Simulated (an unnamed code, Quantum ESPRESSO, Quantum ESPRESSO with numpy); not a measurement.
# AgBr: band edges in two programs, part 2 of 4

How far can the band-edge numbers of AgBr be trusted? Compute them twice, with different programs.

Quantum ESPRESSO 7.5 and the unnamed code; DFT LDA, scalar-relativistic, plane waves, PseudoDojo norm-conserving pseudopotentials.

So far, gap on the ground-state mesh (eV): step 2 (ground state, Quantum ESPRESSO) 0.380.

The database entry behind the starting cell differs from later determinations by our own check (about 0.6 % short of the room-temperature cell), so it need not match the best structure at ambient conditions.

**3. Bands over the whole zone, Quantum ESPRESSO**

A mesh of 20×20×20 points at fixed density shows where the extrema lie and feeds the interpolation.

Contents of nscf.in:

```
&CONTROL
  verbosity = 'high'
  calculation = 'nscf'
  prefix      = 'x'
  outdir      = './tmp'
  pseudo_dir  = './pseudo'
/
&SYSTEM
  nbnd = 21
  ibrav       = 0
  nat         = 2
  ntyp        = 2
  ecutwfc     = 86.0
  occupations = 'fixed'
/
&ELECTRONS
  diago_full_acc = .true.
  diago_thr_init = 1.0d-9
  conv_thr         = 1.0d-12
  mixing_beta      = 0.7
  electron_maxstep = 100
/
ATOMIC_SPECIES
 Ag    107.8682  Ag.upf
 Br     79.9040  Br.upf
CELL_PARAMETERS angstrom
     0.000000000    2.791655800    2.791655800
     2.791655800    0.000000000    2.791655800
     2.791655800    2.791655800    0.000000000
ATOMIC_POSITIONS crystal
 Ag     0.000000000   0.000000000   0.000000000
 Br     0.500000000   0.500000000   0.500000000
K_POINTS automatic
 20 20 20 0 0 0
```

On the command line:

```console
$ OMP_NUM_THREADS=1 mpirun -n 4 pw.x -nk 4 -in nscf.in > nscf.out
```

The log of the run:

```text
[banner, memory and clock lines left out]
Program PWSCF v.7.5

     Atomic positions and unit cell read from directory:
     ./tmp/x.save/

     Message from routine setup:
     using ibrav=0 with symmetry is DISCOURAGED, use correct ibrav instead

     G-vector sticks info

     bravais-lattice index     =            0
     lattice parameter (alat)  =       7.4606  a.u.
     unit-cell volume          =     293.6380 (a.u.)^3
     number of atoms/cell      =            2
     number of atomic types    =            2
     number of electrons       =        26.00
     number of Kohn-Sham states=           21
     kinetic-energy cutoff     =      86.0000  Ry
     charge density cutoff     =     344.0000  Ry
     Exchange-correlation= SLA  PW   NOGX NOGC
                           (   1   4   0   0   0   0   0)

     celldm(1)=   7.460634  celldm(2)=   0.000000  celldm(3)=   0.000000
     celldm(4)=   0.000000  celldm(5)=   0.000000  celldm(6)=   0.000000

     crystal axes: (cart. coord. in units of alat)
               a(1) = (   0.000000   0.707107   0.707107 )
               a(2) = (   0.707107   0.000000   0.707107 )
               a(3) = (   0.707107   0.707107   0.000000 )

     reciprocal axes: (cart. coord. in units 2 pi/alat)
               b(1) = ( -0.707107  0.707107  0.707107 )
               b(2) = (  0.707107 -0.707107  0.707107 )
               b(3) = (  0.707107  0.707107 -0.707107 )

     PseudoPot. # 1 for Ag read from file:
     ./pseudo/Ag.upf
     Pseudo is Norm-conserving + core correction, Zval = 19.0
     Using radial grid of 1484 points,  6 beta functions with:
                l(1) =   0
                l(2) =   0
                l(3) =   1
                l(4) =   1
                l(5) =   2
                l(6) =   2

     PseudoPot. # 2 for Br read from file:
     ./pseudo/Br.upf
     Pseudo is Norm-conserving + core correction, Zval =  7.0
     Using radial grid of 1084 points,  6 beta functions with:
                l(1) =   0
                l(2) =   0
                l(3) =   1
                l(4) =   1
                l(5) =   2
                l(6) =   2

     atomic species   valence    mass     pseudopotential
     Ag               19.00   107.86820     Ag( 1.00)
     Br                7.00    79.90400     Br( 1.00)

     48 Sym. Ops., with inversion, found

   Cartesian axes

     site n.     atom                  positions (alat units)
         1        Ag     tau(   1) = (   0.0000000   0.0000000   0.0000000  )
         2        Br     tau(   2) = (   0.7071068   0.7071068   0.7071068  )

   Crystallographic axes

     site n.     atom                  positions (cryst. coord.)
         1        Ag     tau(   1) = (  0.0000000  0.0000000  0.0000000  )
         2        Br     tau(   2) = (  0.5000000  0.5000000  0.5000000  )

     number of k points=   256
                       cart. coord. in units 2pi/alat
        k(    1) = (   0.0000000   0.0000000   0.0000000), wk =   0.0002500
        k(    2) = (   0.0353553   0.0353553  -0.0353553), wk =   0.0020000
        k(    3) = (   0.0707107   0.0707107  -0.0707107), wk =   0.0020000
        k(    4) = (   0.1060660   0.1060660  -0.1060660), wk =   0.0020000
        k(    5) = (   0.1414214   0.1414214  -0.1414214), wk =   0.0020000
        k(    6) = (   0.1767767   0.1767767  -0.1767767), wk =   0.0020000
        [...]

                       cryst. coord.
        k(    1) = (   0.0000000   0.0000000   0.0000000), wk =   0.0002500
        k(    2) = (  -0.0000000  -0.0000000   0.0500000), wk =   0.0020000
        k(    3) = (  -0.0000000  -0.0000000   0.1000000), wk =   0.0020000
        k(    4) = (   0.0000000   0.0000000   0.1500000), wk =   0.0020000
        k(    5) = (  -0.0000000  -0.0000000   0.2000000), wk =   0.0020000
        k(    6) = (   0.0000000   0.0000000   0.2500000), wk =   0.0020000
        [...]

     Dense  grid:    31415 G-vectors     FFT dimensions: (  45,  45,  45)

     The potential is recalculated from file :
     ./tmp/x.save/charge-density

     Starting wfcs are   14 randomized atomic wfcs +    7 random wfcs

     Band Structure Calculation
     Davidson diagonalization with overlap

     Computing kpt #:     1  of    64 on this pool

     Computing kpt #:     2  of    64 on this pool

     Computing kpt #:     3  of    64 on this pool

     Computing kpt #:     4  of    64 on this pool

     Computing kpt #:     5  of    64 on this pool

     Computing kpt #:     6  of    64 on this pool

     Computing kpt #:     7  of    64 on this pool

     Computing kpt #:     8  of    64 on this pool

     Computing kpt #:     9  of    64 on this pool

     Computing kpt #:    10  of    64 on this pool

     Computing kpt #:    11  of    64 on this pool

     Computing kpt #:    12  of    64 on this pool

     Computing kpt #:    13  of    64 on this pool

     Computing kpt #:    14  of    64 on this pool

     Computing kpt #:    15  of    64 on this pool

     Computing kpt #:    16  of    64 on this pool

[...]
Computing kpt #:    57  of    64 on this pool

     Computing kpt #:    58  of    64 on this pool

     Computing kpt #:    59  of    64 on this pool

     Computing kpt #:    60  of    64 on this pool

     Computing kpt #:    61  of    64 on this pool

     Computing kpt #:    62  of    64 on this pool

     Computing kpt #:    63  of    64 on this pool

     Computing kpt #:    64  of    64 on this pool

     ethr =  1.00E-09,  avg # of iterations = 24.2

     End of band structure calculation

          k = 0.0000 0.0000 0.0000 (  3839 PWs)   bands (ev):

   -80.9281 -44.5218 -44.5218 -44.5218  -6.3251   6.1413   6.1413   6.1413
     6.1440   6.1440   7.1487   7.1487   7.1487   9.7720  19.2362  19.2362
    19.2362  20.1292  21.2764  21.2764  21.2764

          k = 0.0354 0.0354-0.0354 (  3891 PWs)   bands (ev):

   -80.9281 -44.5218 -44.5218 -44.5218  -6.3124   6.0423   6.0423   6.0916
     6.1505   6.1505   7.0277   7.2641   7.2641   9.9661  18.7997  19.2038
    19.2038  20.4425  20.9224  20.9224  21.3993

          k = 0.0707 0.0707-0.0707 (  3903 PWs)   bands (ev):

   -80.9281 -44.5220 -44.5218 -44.5218  -6.2750   5.8218   5.8218   5.8981
     6.1766   6.1766   6.8163   7.5260   7.5260  10.4378  18.1072  19.0318
    19.0318  20.4740  20.4740  20.6140  21.9554

          k = 0.1061 0.1061-0.1061 (  3912 PWs)   bands (ev):

   -80.9281 -44.5224 -44.5219 -44.5219  -6.2157   5.5240   5.5737   5.5737
     6.2176   6.2176   6.7035   7.8402   7.8402  11.0238  17.4295  18.6057
    18.6057  20.3419  20.3419  20.5650  22.8355

     [... levels at further points cut ...]
          k =-0.7071 0.3536 0.0000 (  3972 PWs)   bands (ev):

   -80.9280 -44.5236 -44.5236 -44.5229  -5.6729   4.5539   4.7824   4.7824
     6.6598   6.6985   6.7510   6.7510   7.5286  13.1223  16.3348  16.9225
    16.9225  22.4143  22.4143  24.4639  25.6992

     highest occupied, lowest unoccupied level (ev):     9.3917    9.7720

     XML data file, pseudopotentials, collected wavefunctions
```

This step gave:

```
gap on the band mesh : 0.3804 eV
```

**4. Effective masses, Quantum ESPRESSO**

Central differences along 13 directions give the curvature at each extremum. Two step lengths are used, which the caption names.

bands.in, as its differences from nscf.in of step 3:

```diff
@@ -2,3 +2,3 @@
   verbosity = 'high'
-  calculation = 'nscf'
+  calculation = 'bands'
   prefix      = 'x'
@@ -32,3 +32,12 @@
  Br     0.500000000   0.500000000   0.500000000
-K_POINTS automatic
- 20 20 20 0 0 0
+K_POINTS crystal
+ 159
+   0.000000000  0.000000000  0.000000000 1
+   0.000000000  0.003554447  0.003554447 1
+   0.003554447  0.000000000  0.003554447 1
+   0.003554447  0.003554447  0.000000000 1
+   0.002513373  0.002513373  0.005026747 1
+  -0.002513373  0.002513373  0.000000000 1
+   0.002513373  0.005026747  0.002513373 1
+  -0.002513373  0.000000000  0.002513373 1
+      [... 151 more points cut here ...]
```

On the command line:

```console
$ OMP_NUM_THREADS=1 mpirun -n 4 pw.x -nk 4 -in bands.in > bands.out
```

The log of the run:

```text
[banner, memory and clock lines left out]
Program PWSCF v.7.5

     Atomic positions and unit cell read from directory:
     ./tmp/x.save/

     Message from routine setup:
     using ibrav=0 with symmetry is DISCOURAGED, use correct ibrav instead

     G-vector sticks info

     bravais-lattice index     =            0
     lattice parameter (alat)  =       7.4606  a.u.
     unit-cell volume          =     293.6380 (a.u.)^3
     number of atoms/cell      =            2
     number of atomic types    =            2
     number of electrons       =        26.00
     number of Kohn-Sham states=           21
     kinetic-energy cutoff     =      86.0000  Ry
     charge density cutoff     =     344.0000  Ry
     Exchange-correlation= SLA  PW   NOGX NOGC
                           (   1   4   0   0   0   0   0)

     celldm(1)=   7.460634  celldm(2)=   0.000000  celldm(3)=   0.000000
     celldm(4)=   0.000000  celldm(5)=   0.000000  celldm(6)=   0.000000

     crystal axes: (cart. coord. in units of alat)
               a(1) = (   0.000000   0.707107   0.707107 )
               a(2) = (   0.707107   0.000000   0.707107 )
               a(3) = (   0.707107   0.707107   0.000000 )

     reciprocal axes: (cart. coord. in units 2 pi/alat)
               b(1) = ( -0.707107  0.707107  0.707107 )
               b(2) = (  0.707107 -0.707107  0.707107 )
               b(3) = (  0.707107  0.707107 -0.707107 )

     PseudoPot. # 1 for Ag read from file:
     ./pseudo/Ag.upf
     Pseudo is Norm-conserving + core correction, Zval = 19.0
     Using radial grid of 1484 points,  6 beta functions with:
                l(1) =   0
                l(2) =   0
                l(3) =   1
                l(4) =   1
                l(5) =   2
                l(6) =   2

     PseudoPot. # 2 for Br read from file:
     ./pseudo/Br.upf
     Pseudo is Norm-conserving + core correction, Zval =  7.0
     Using radial grid of 1084 points,  6 beta functions with:
                l(1) =   0
                l(2) =   0
                l(3) =   1
                l(4) =   1
                l(5) =   2
                l(6) =   2

     atomic species   valence    mass     pseudopotential
     Ag               19.00   107.86820     Ag( 1.00)
     Br                7.00    79.90400     Br( 1.00)

     48 Sym. Ops., with inversion, found

   Cartesian axes

     site n.     atom                  positions (alat units)
         1        Ag     tau(   1) = (   0.0000000   0.0000000   0.0000000  )
         2        Br     tau(   2) = (   0.7071068   0.7071068   0.7071068  )

   Crystallographic axes

     site n.     atom                  positions (cryst. coord.)
         1        Ag     tau(   1) = (  0.0000000  0.0000000  0.0000000  )
         2        Br     tau(   2) = (  0.5000000  0.5000000  0.5000000  )

     number of k points=   159
                       cart. coord. in units 2pi/alat
        k(    1) = (   0.0000000   0.0000000   0.0000000), wk =   0.0125786
        k(    2) = (   0.0050267   0.0000000  -0.0000000), wk =   0.0125786
        k(    3) = (   0.0000000   0.0050267  -0.0000000), wk =   0.0125786
        k(    4) = (  -0.0000000   0.0000000   0.0050267), wk =   0.0125786
        k(    5) = (   0.0035544   0.0035544  -0.0000000), wk =   0.0125786
        k(    6) = (   0.0035544  -0.0035544   0.0000000), wk =   0.0125786
        [...]

                       cryst. coord.
        k(    1) = (   0.0000000   0.0000000   0.0000000), wk =   0.0125786
        k(    2) = (   0.0000000   0.0035544   0.0035544), wk =   0.0125786
        k(    3) = (   0.0035544   0.0000000   0.0035544), wk =   0.0125786
        k(    4) = (   0.0035544   0.0035544   0.0000000), wk =   0.0125786
        k(    5) = (   0.0025134   0.0025134   0.0050267), wk =   0.0125786
        k(    6) = (  -0.0025134   0.0025134   0.0000000), wk =   0.0125786
        [...]

     Dense  grid:    31415 G-vectors     FFT dimensions: (  45,  45,  45)

     The potential is recalculated from file :
     ./tmp/x.save/charge-density

     Starting wfcs are   14 randomized atomic wfcs +    7 random wfcs

     Band Structure Calculation
     Davidson diagonalization with overlap

     Computing kpt #:     1  of    40 on this pool

     Computing kpt #:     2  of    40 on this pool

     Computing kpt #:     3  of    40 on this pool

     Computing kpt #:     4  of    40 on this pool

     Computing kpt #:     5  of    40 on this pool

     Computing kpt #:     6  of    40 on this pool

     Computing kpt #:     7  of    40 on this pool

     Computing kpt #:     8  of    40 on this pool

     Computing kpt #:     9  of    40 on this pool

     Computing kpt #:    10  of    40 on this pool

     Computing kpt #:    11  of    40 on this pool

     Computing kpt #:    12  of    40 on this pool

     Computing kpt #:    13  of    40 on this pool

     Computing kpt #:    14  of    40 on this pool

     Computing kpt #:    15  of    40 on this pool

     Computing kpt #:    16  of    40 on this pool

[...]
Computing kpt #:    33  of    40 on this pool

     Computing kpt #:    34  of    40 on this pool

     Computing kpt #:    35  of    40 on this pool

     Computing kpt #:    36  of    40 on this pool

     Computing kpt #:    37  of    40 on this pool

     Computing kpt #:    38  of    40 on this pool

     Computing kpt #:    39  of    40 on this pool

     Computing kpt #:    40  of    40 on this pool

     ethr =  1.00E-09,  avg # of iterations = 20.7

     End of band structure calculation

          k = 0.0000 0.0000 0.0000 (  3839 PWs)   bands (ev):

   -80.9281 -44.5218 -44.5218 -44.5218  -6.3251   6.1413   6.1413   6.1413
     6.1440   6.1440   7.1487   7.1487   7.1487   9.7720  19.2362  19.2362
    19.2362  20.1292  21.2764  21.2764  21.2764

          k = 0.0050 0.0000-0.0000 (  3839 PWs)   bands (ev):

   -80.9281 -44.5218 -44.5218 -44.5218  -6.3250   6.1412   6.1412   6.1413
     6.1426   6.1441   7.1489   7.1489   7.1492   9.7734  19.2330  19.2354
    19.2354  20.1328  21.2676  21.2778  21.2778

          k = 0.0000 0.0050-0.0000 (  3839 PWs)   bands (ev):

   -80.9281 -44.5218 -44.5218 -44.5218  -6.3250   6.1412   6.1412   6.1413
     6.1426   6.1441   7.1489   7.1489   7.1492   9.7734  19.2330  19.2354
    19.2354  20.1328  21.2676  21.2778  21.2778

          k =-0.0000 0.0000 0.0050 (  3839 PWs)   bands (ev):

   -80.9281 -44.5218 -44.5218 -44.5218  -6.3250   6.1412   6.1412   6.1413
     6.1426   6.1441   7.1489   7.1489   7.1492   9.7734  19.2330  19.2354
    19.2354  20.1328  21.2676  21.2778  21.2778

     [... levels at further points cut ...]
          k =-0.3245-0.3826 0.3245 (  3944 PWs)   bands (ev):

   -80.9280 -44.5246 -44.5222 -44.5222  -5.7421   3.3272   4.6015   4.6114
     6.5232   6.5313   6.9143   9.3176   9.3440  12.7502  15.4923  15.8867
    16.5636  21.5740  22.6866  22.7072  24.0788

     XML data file, pseudopotentials, collected wavefunctions
```

This step gave:

| Quantity | Value |
| --- | --- |
| gap | 0.3804 eV |
| least direct gap at the extrema | 2.623 eV |

Principal masses from central differences at 0.008 and 0.03 1/Å; none where several bands meet, where no mass tensor could be fitted or where the gap at the point is too small for a parabola; 0.04 and 0.08 1/Å away from Γ, extrapolated to zero step, since the plane-wave count jumps with k. Band extrema:

| band | point | k1 | k2 | k3 | valleys in the zone | degeneracy | E - E_VBM (eV) | direct gap there (eV) | m1 (m_e) | m2 (m_e) | m3 (m_e) | DOS mass of one valley (m_e) | conductivity mass (m_e) | non-parabolicity (1/eV) |
| --- | --- | --- | --- | --- | --- | --- | --- | --- | --- | --- | --- | --- | --- | --- |
| conduction | Γ | 0 | 0 | 0 | 1 | 1 | 0.3804 | 2.623 | 0.174 | 0.174 | 0.174 | 0.174 | 0.174 | - |
| conduction | X | 0 | -0.5 | -0.5 | 3 | 1 | 1.158 | 3.731 | 0.288 | 0.288 | 0.456 | 0.336 | 0.328 | - |
| valence | L | 0 | 0 | -0.5 | 4 | 2 | 0 | 3.26 | - | - | - | - | - | - |

Cartesian directions of the cell. Directional masses, by row:

| band | point | branch from the edge | offset from the edge (eV) | m along 100 (m_e) | m along 010 (m_e) | m along 001 (m_e) | m along 110 (m_e) | m along 101 (m_e) | m along 011 (m_e) | m along 111 (m_e) |
| --- | --- | --- | --- | --- | --- | --- | --- | --- | --- | --- |
| conduction | Γ | 1 | 0 | 0.174 | 0.174 | 0.174 | 0.174 | 0.174 | 0.174 | 0.174 |
| conduction | X | 1 | 0 | 0.456 | 0.288 | 0.288 | 0.353 | 0.353 | 0.288 | 0.328 |
| valence | L | 1 | 0 | 3.66 | 3.66 | 3.66 | 0.849 | 0.759 | 0.759 | 0.505 |
| valence | L | 2 | 0 | 0.24 | 0.24 | 0.24 | 0.443 | 0.242 | 0.242 | 0.319 |

The refined gap is 0.380 eV, within a few meV of the value on the ground-state mesh.

**5. Transport from the interpolated bands, Quantum ESPRESSO**

The bands are interpolated by star functions and summed on a fine mesh. With rigid bands and one relaxation time τ, the Seebeck coefficient is free of τ and the conductivities scale with it.

This step: DFT LDA, scalar-relativistic, plane waves, PseudoDojo norm-conserving pseudopotentials (Quantum ESPRESSO with numpy post-processing).

This step gave:

```yaml
hole_density_of_states_mass_at_300_k: 4.19 m_e, all valleys
electron_density_of_states_mass_at_300_k: 0.186 m_e, all valleys; rough where light
gap_used: 0.3804 eV
```

Mean of the diagonal. Table of Seebeck coefficient by n-type doping:

| n-type doping (cm^-3) | 300 K (μV/K) | 600 K (μV/K) | 900 K (μV/K) |
| --- | --- | --- | --- |
| 1.0e17 | -460 | -66.5 | -15.4 |
| 1.0e18 | -276 | -141 | -28 |
| 3.0e18 | -188 | -201 | -53.4 |
| 1.0e19 | -105 | -168 | -111 |
| 3.0e19 | -53.7 | -102 | -127 |
| 1.0e20 | -26.8 | -53 | -79.6 |
| 3.0e20 | -18 | -40.1 | -63.2 |
| 1.0e21 | -20 | -39.8 | - |

Mean of the diagonal. Table of Seebeck coefficient by p-type doping:

| p-type doping (cm^-3) | 300 K (μV/K) | 600 K (μV/K) | 900 K (μV/K) |
| --- | --- | --- | --- |
| 1.0e17 | 810 | -45 | -12.5 |
| 1.0e18 | 689 | 66.5 | 0.8 |
| 3.0e18 | 595 | 300 | 32.4 |
| 1.0e19 | 492 | 510 | 148 |
| 3.0e19 | 398 | 477 | 350 |
| 1.0e20 | 297 | 382 | 400 |
| 3.0e20 | 210 | 290 | 327 |
| 1.0e21 | 128 | 192 | 228 |

The hot, lightly doped rows show conduction by both carriers. Its onset is set by the gap, which a semilocal level does not get right.

Settings: bands on 20×20×20 points, 1607 star functions (5 a point), sums on 120×120×120; no shift of the gap.

The thermal density-of-states mass of electrons, 0.19 mₑ, agrees with 0.17 mₑ from the curvature and the valley count.

[end of part 2 of 4]

[Launcher and loader lines and one remark on files are left out of these logs.]

[Logs are printed without paths, hosts, clocks, repeated set-up lines and the standing remarks that a program may print on its own settings, such as how far it seeks lower states.]

[Hosts, paths, dates, database ids (printed as entryN), source tags and the programs' standing remarks are cut or masked in the printed files.]
